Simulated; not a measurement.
# Charge state +1 of Hf_B in BP (F-43m), part 2 of 2

One charge state (+1) of a substitutional impurity in BP (F-43m), run in a cell of 54 host atoms with 1 B taken out and 1 Hf put in.

Plane-wave PAW DFT, r2SCAN; relaxation and single points of a defect supercell at fixed charge in a uniform background.

So far: Starting point; Relaxing the atoms, r2SCAN.

## Step 3: Single point on the relaxed structure

Level of this step: plane-wave PAW DFT, r2SCAN; single point of a charged defect supercell on the structure relaxed with r2SCAN; PAW set soft_1.

This run also reports how far each state near the gap is spread.

qp1.point/input.yaml

```yaml
crystal:
  checkpoint: "../qp1.relax.run"
  host: checkpoint
total_charge: 1
basis:
  ecutwfc: 500
  xc_grid: 2
hamiltonian:
  xc: r2scan
  pseudopotentials: { kind: paw, paw: { folder: soft_1 } }
kpoints:
  mp_grid: { grid: [2, 2, 2], shift: [0.5, 0.5, 0.5] }
scf:
  occupations: { method: fixed }
  max_iter: 60
output:
  forces: true
  eigenvalues: true
  charged_corrections:
    epsilon: 9.31
    static_epsilon: 9.42
    defect_position: [0.666667, 0.333333, 0.666667]
  eigenstates: { localisation: true }
  populations: true
  band_densities: [{ bands: [v1, v1] }, { bands: [c1, c1] }]
  write_density: true
  write_potential: true
  volumetric_format: npy
  elf: true
checkpoint:
  read: "../qp1.relax.run"
  write: "../qp1.point.run"
  compress: false
  write_wavefunctions: false
  write_every: 100000
```

On the command line:

```sh
> dft run input.yaml --threads 4 --pin off --max-ram 7536MiB --backend cpu --events-out ev --progress --plain --runs-dir out
```

Numbers of over 12 decimals in the logs are rounded to 6 here.

Output:

```text
[...]
crystal.checkpoint: the structure is that of <dir>, a `relax` run, at its step 8: its result, under r2scan at a charge of 1 e; 54 atoms read, 0 with a starting moment; crystal.structure_sha256 for this input is
[...]
Crystal: 54 atoms, lattice volume = 630.129 Å³
Basis set: ecut = 500 eV, 16049 PW (Γ), exchange–correlation on 144×144×144 points (8 copies of the dense FFT grid, shifted against one another)
Bands: 173, of which v1, the nominal top of the filled ones, is band 119 counted from 1 (118 counted from 0)
Symmetry: 1 space group operations
[...]
k-points: 4 of 8 (time reversal used)
[...]
Stability of the state it starts from, as read at its close in the unpolarized treatment: not read negative (Ritz values of 1 − χ₀K, real part plus size of imaginary part, from 0.96 to 2.0, by its mixing steps under no symmetry)
[...]
SCF iter   1: F=—  HF=-40332.802464 eV  |F-HF|=—  |Δ(HF+E_count)|=         —  Δρ=2.71e-6  dr2=2.22e-8  dr2_τ=1.54e-9  ethr=2.96e-11  ⟨swp⟩=3.0  Hψ=1620  notcnv=0
[...]
SCF iter   2: F=-40332.802464 eV  HF=-40332.802464 eV  |F-HF|=5.74e-9  |Δ(HF+E_count)|=   1.25e-8  Δρ=1.72e-6  dr2=9.02e-9  dr2_τ=5.00e-10  ethr=9.34e-12  ⟨swp⟩=9.8  Hψ=3881  notcnv=0
SCF 1 converged in 2 iterations: F = -40332.802464 eV  dr2 = 9.02e-9
[...]
SCF converged after 2 iterations
Free energy (F): -40332.802464 eV
[...]
Internal energy: -40332.802464 eV  (E = F + TS)
E sigma→0 (E₀):  -40332.802464 eV
Fermi energy:    9.551405 eV
[...]
--- Forces (eV/Å), atoms counted from 1 ---
  atom   1  B      0.00148837    -0.00677379     0.00099726
  atom   2  P     -0.00246335    -0.00307300     0.00379201
  [... 6 atoms left out ...]
  atom   9  B      0.00306678     0.00411886    -0.00200347
  [... 12 atoms left out ...]
  atom  22  P     -0.00535021    -0.00462782    -0.00195584
  [... 1 atom left out ...]
  atom  24  P      0.00151081     0.00529582    -0.00324353
  atom  25  B     -0.00246904    -0.00196593     0.00135957
  [... 2 atoms left out ...]
  atom  28  P      0.00091522    -0.00516528     0.00559656
  [... 6 atoms left out ...]
  atom  35  B     -0.00171980     0.00151764    -0.00159320
  [... 4 atoms left out ...]
  atom  40  P     -0.00793957     0.00202929     0.00410153
  [... 6 atoms left out ...]
  atom  47  Hf     0.00933941     0.00134210    -0.00335122
  [... 3 atoms left out ...]
  atom  51  B      0.00308054     0.00091168    -0.00105827
  [... 1 atom left out ...]
  atom  53  B     -0.00096239    -0.00256515    -0.00044937
  [... 1 atom left out ...]
  max |Σ_I F_I| component: 1.76e-3 eV/Å
--- Charged-cell corrections in eV (Makov–Payne, q = +1.000 e, ε = 9.310 of the electrons, 9.420 with the ions) ---
[...]
E_corr1          = +0.260537  (monopole, q²α_M/2εL)
  F Makov-Payne    = n/a  (the rows are of the electrons' constant alone; dft place-levels tells what screens the charge)
[...]
--- Band table (eV) ---
[...]
[... further k-points left out ...]
--- Löwdin populations: 54 sites ---
  site symbol       q [e]
     0      B      3.6289
     1      P      4.2440
  [... 6 atoms left out ...]
     8      B      3.6429
  [... 12 atoms left out ...]
    21      P      4.5366
  [... 1 atom left out ...]
    23      P      4.5414
    24      B      3.6431
  [... 2 atoms left out ...]
    27      P      4.5412
  [... 6 atoms left out ...]
    34      B      3.6432
  [... 4 atoms left out ...]
    39      P      4.5410
  [... 6 atoms left out ...]
    46     Hf     25.2516
  [... 3 atoms left out ...]
    50      B      3.6428
  [... 1 atom left out ...]
    52      B      3.6480
  [... 1 atom left out ...]
  spilling = 0.007681 (of n_electrons = 238.000000)
--- Band densities, each state counted as filled ---
  window                                       electrons  max residual (eV)  cut levels
  bands: [v1, v1]                               2.000000             2.6e-9           0
  bands: [c1, c1]                               2.000000             2.4e-4           0
```

The job ended after 53 s (4 threads of Arm Neoverse N1, shared host; peak memory 2.8 GiB; 3.4 min of CPU time).

States next to the filling edge at the first k-point, on the run's own zero (eigenstates.tsv). The participation number counts the atoms that a state is spread over, of 54; bands count from 0.

| spin | band | energy (eV) | occupation | participation | largest share on | share |
| --- | --- | --- | --- | --- | --- | --- |
| both | 113 | 8.416 | 2.00 | 35.0 | P22 | 0.08 |
| both | 114 | 8.849 | 2.00 | 29.9 | Hf47 | 0.09 |
| both | 115 | 8.857 | 2.00 | 29.8 | P40 | 0.09 |
| both | 116 | 9.121 | 2.00 | 17.9 | P22 | 0.15 |
| both | 117 | 9.548 | 2.00 | 44.3 | Hf47 | 0.07 |
| both | 118 | 9.551 | 2.00 | 43.9 | Hf47 | 0.07 |
| both | 119 | 11.053 | 0.00 | 6.8 | Hf47 | 0.36 |
| both | 120 | 11.056 | 0.00 | 6.8 | Hf47 | 0.36 |
| both | 121 | 11.612 | 0.00 | 37.5 | P22 | 0.08 |
| both | 122 | 11.855 | 0.00 | 43.0 | Hf47 | 0.07 |
| both | 123 | 11.857 | 0.00 | 42.9 | Hf47 | 0.07 |

Under r2SCAN at the first k-point of a 2×2×2 shifted mesh, the highest filled state is spread over 44 of 54 atoms, and the lowest empty one, 1.50 eV above it, is spread over 7 of 54 atoms.

Löwdin populations of the atoms near the centre, and their excess over far atoms of the same element, which can also hold differences between inequivalent host sites (the log counts sites from 0):

| atom | distance from the centre (Å) | electrons | excess |
| --- | --- | --- | --- |
| Hf47 | 0.09 | 25.252 | - |
| P28 | 2.31 | 4.541 | 0.277 |
| P24 | 2.31 | 4.541 | 0.277 |
| P40 | 2.32 | 4.541 | 0.277 |
| P22 | 2.41 | 4.537 | 0.272 |
| B51 | 3.25 | 3.643 | 0.015 |
| B35 | 3.25 | 3.643 | 0.015 |
| B53 | 3.26 | 3.648 | 0.020 |

Smooth density of the highest filled band in the ac plane at fractional y = 0.333, through the centre, with atoms of B and Hf within 0.45 Å of it.

Ten steps, logarithmic in the rise over the least value, from '0' (0.01 × 1e-2 Å⁻³) to '9' (8.72 × 1e-2 Å⁻³), each cell a mean:
```
133333333443333344554432112
123333333333332334444443211
001233322122333333333333211
000011222102344444322112210
000000123211345545542112221
121012223321246767864212332
454224554542246998996312454
577535776663245798997431466
478754788555357886777764345
347764677524457998778887434
424665466513446898756787634
431344234312453577643566533
431012212201344334431234323
321001121000133433210000233
211111232111112235543101355
344433333343334455665422456
466654333344445677655544444
256765333234445688754554443
125665233212444467653344332
002444233310244444442112211
000122344320024554211000110
000001345421013566410000111
110001245411112356642000122
222211234312233334444310122
```
Columns run along a (9.6 Å), rows up along c (9.6 Å). Atoms in or near the plane, at fractional coordinates: B at (0.00, 0.00), B at (0.00, 0.33), B at (0.00, 0.67), B at (0.33, 0.00), B at (0.33, 0.33), B at (0.33, 0.67), B at (0.67, 0.00), B at (0.67, 0.33), Hf at (0.66, 0.66).

Smooth density of the lowest empty band in the ac plane at fractional y = 0.333, through the centre, with atoms of B and Hf within 0.45 Å of it.

Ten steps, logarithmic in the rise over the least value, from '_' (0.000 Å⁻³) to '@' (0.073 Å⁻³), each cell a mean:
```
::::::..______..--++****++--::--++**++--::..........::
::::::..........::==++==--==++++--======--....::::....
....::::::--::......::....==**##++--::::::....::::..__
__....::------::______..::++######++==--::......::::__
__....::::----::::....::--++##%%%%##**++==--....::::..
......::::::::--====--::--++##@@@@%%####**++--::----::
::::::::::::::--==++++--::==**%%@@@@@@%%%%**==::==++==
==--------::::--==**##++::==**%%@@@@@@@@@@##**----****
**==----====--::--++##**--==**%%@@@@@@@@@@%%##++--++##
**++----======::::==****====**##@@@@%%@@@@%%##**====**
++==--::--====--::::--======++**######%%@@%%##**++--==
----::..::----::......::::::==++++====**####**++==--::
--::......::::::....______..--====::::--==++==::::====
++==::______....::::..______--==++++--::----::..::++**
**++--..____....::::::..____::==++**++==::....__--++**
++++--::..____....::::::..__..::==++++==--..____::==++
::--::::....__......::::........::::------::....::----
..::::::::::::............::----::::::::----------::::
____..::------::..______..::--==--::....::--------::..
____..::--==--::..________::--====--::....::::--::..__
......::::----::....______..::::----::..............__
--::::::::::::::::::::::....::::::::::::....__....::::
==--::::......::--==++==--::--====::--::....____..::--
------::..____..::++****==::--==++++--::....____..::::
```
Columns run along a (9.6 Å), rows up along c (9.6 Å). Atoms in or near the plane, at fractional coordinates: B at (0.00, 0.00), B at (0.00, 0.33), B at (0.00, 0.67), B at (0.33, 0.00), B at (0.33, 0.33), B at (0.33, 0.67), B at (0.67, 0.00), B at (0.67, 0.33), Hf at (0.66, 0.66).

Electrostatic potential energy in the ac plane at fractional y = 0.333, through the centre, with atoms of B and Hf within 0.45 Å of it. With pseudopotentials it is smooth inside the atoms' cores, unlike the true potential.

Ten even steps from '0' (-32 eV) to '9' (12 eV), each cell a mean:
```
006877772016765773005877772
557863477657864578657863467
999873247999986678999973247
999986457999998889999986447
999999878999998778899999878
899999877899997544689999877
269999731379997412247999841
027999830038998424425899850
005876762017898732422788873
557863467557877863223687677
889863147888865687555787546
899986447999875688888898755
899999878999987789999999877
899999877899999877899999977
379999841379999842479999852
027999840028999840038999840
005877772006877762005877772
446763467547863467436863467
888873147889873147888873247
999986447999986447999986447
999999778999999778999999878
899999877899999877899999877
379999731379999841269999841
027999830028888840017999840
```
Columns run along a (9.6 Å; values clipped at the 3rd and 97th percentile), rows up along c (9.6 Å). Atoms in or near the plane, at fractional coordinates: B at (0.00, 0.00), B at (0.00, 0.33), B at (0.00, 0.67), B at (0.33, 0.00), B at (0.33, 0.33), B at (0.33, 0.67), B at (0.67, 0.00), B at (0.67, 0.33), Hf at (0.66, 0.66).

From the caveats of place-levels on the r2SCAN run of this state at a 2×2×2 shifted mesh, each cut to its opening words:

- charge +1: it parts from the run at its places by a charge that spreads by about 1.5 Å along one vector (1.4 Å or more is wide), by its potential at epsilon 9.31, taken [...]

## Step 4: Results

* charge: +1
* total moment: none, the run has no spin polarisation
* energy gained in the first finished relaxation of this state as set up: 11.41 eV, from the randomly displaced start
* largest displacement from the ideal sites: 0.45 Å
* neighbours of Hf47: P 2.33, P 2.34, P 2.35, P 2.35, B 3.20, B 3.20, B 3.20, B 3.25, B 3.25, B 3.25 Å
* move of Hf47 off its site: 0.09 Å
* highest filled state at the first k-point: spread over 44 of 54 atoms
* lowest empty state at the first k-point: 1.50 eV above it, spread over 7 of 54 atoms

**Reading.** At charge +1 the cell relaxes by 11.41 eV from its start (a figure that depends in part on that start) in its first finished relaxation; after the last one (r2SCAN) atoms stand up to 0.45 Å from the ideal sites; at the first k-point the highest filled state is spread over 44 of 54 atoms and the lowest empty one lies 1.50 eV above it. place-levels (r2SCAN) holds charge +1 at 0 μB, and puts (+1/0) at 0.98 eV above the valence top, with a gap of 1.41 eV. The energy fell by 11.409 eV from the randomly displaced start; against the sites as typed, P22 ends farthest off, by 0.45 Å, once the mean shift is taken out. Against a neutral run at the same places, place-levels reads the difference in charge as wide (1.46 Å where it is widest against the cell, wide from 1.36 Å); the carrier so read can be that of either run. Limits: r2SCAN makes the gap too small and tends to spread out bound carriers; spin–orbit coupling, which can matter with heavy atoms, is left out.

[Logs are printed without paths, hosts, clocks, repeated set-up lines and the standing remarks that a program may print on its own settings, such as how far it seeks lower states.]

[Hosts, paths, dates, database ids (printed as entryN), source tags and the programs' standing remarks are cut or masked in the printed files.]

[A defect's name tells the site on which it was built; relaxed atoms can leave that site.]

[For some hosts the program warned that the k-mesh of the response run may be too coarse for force constants and the static dielectric constant; such warnings are not shown here.]
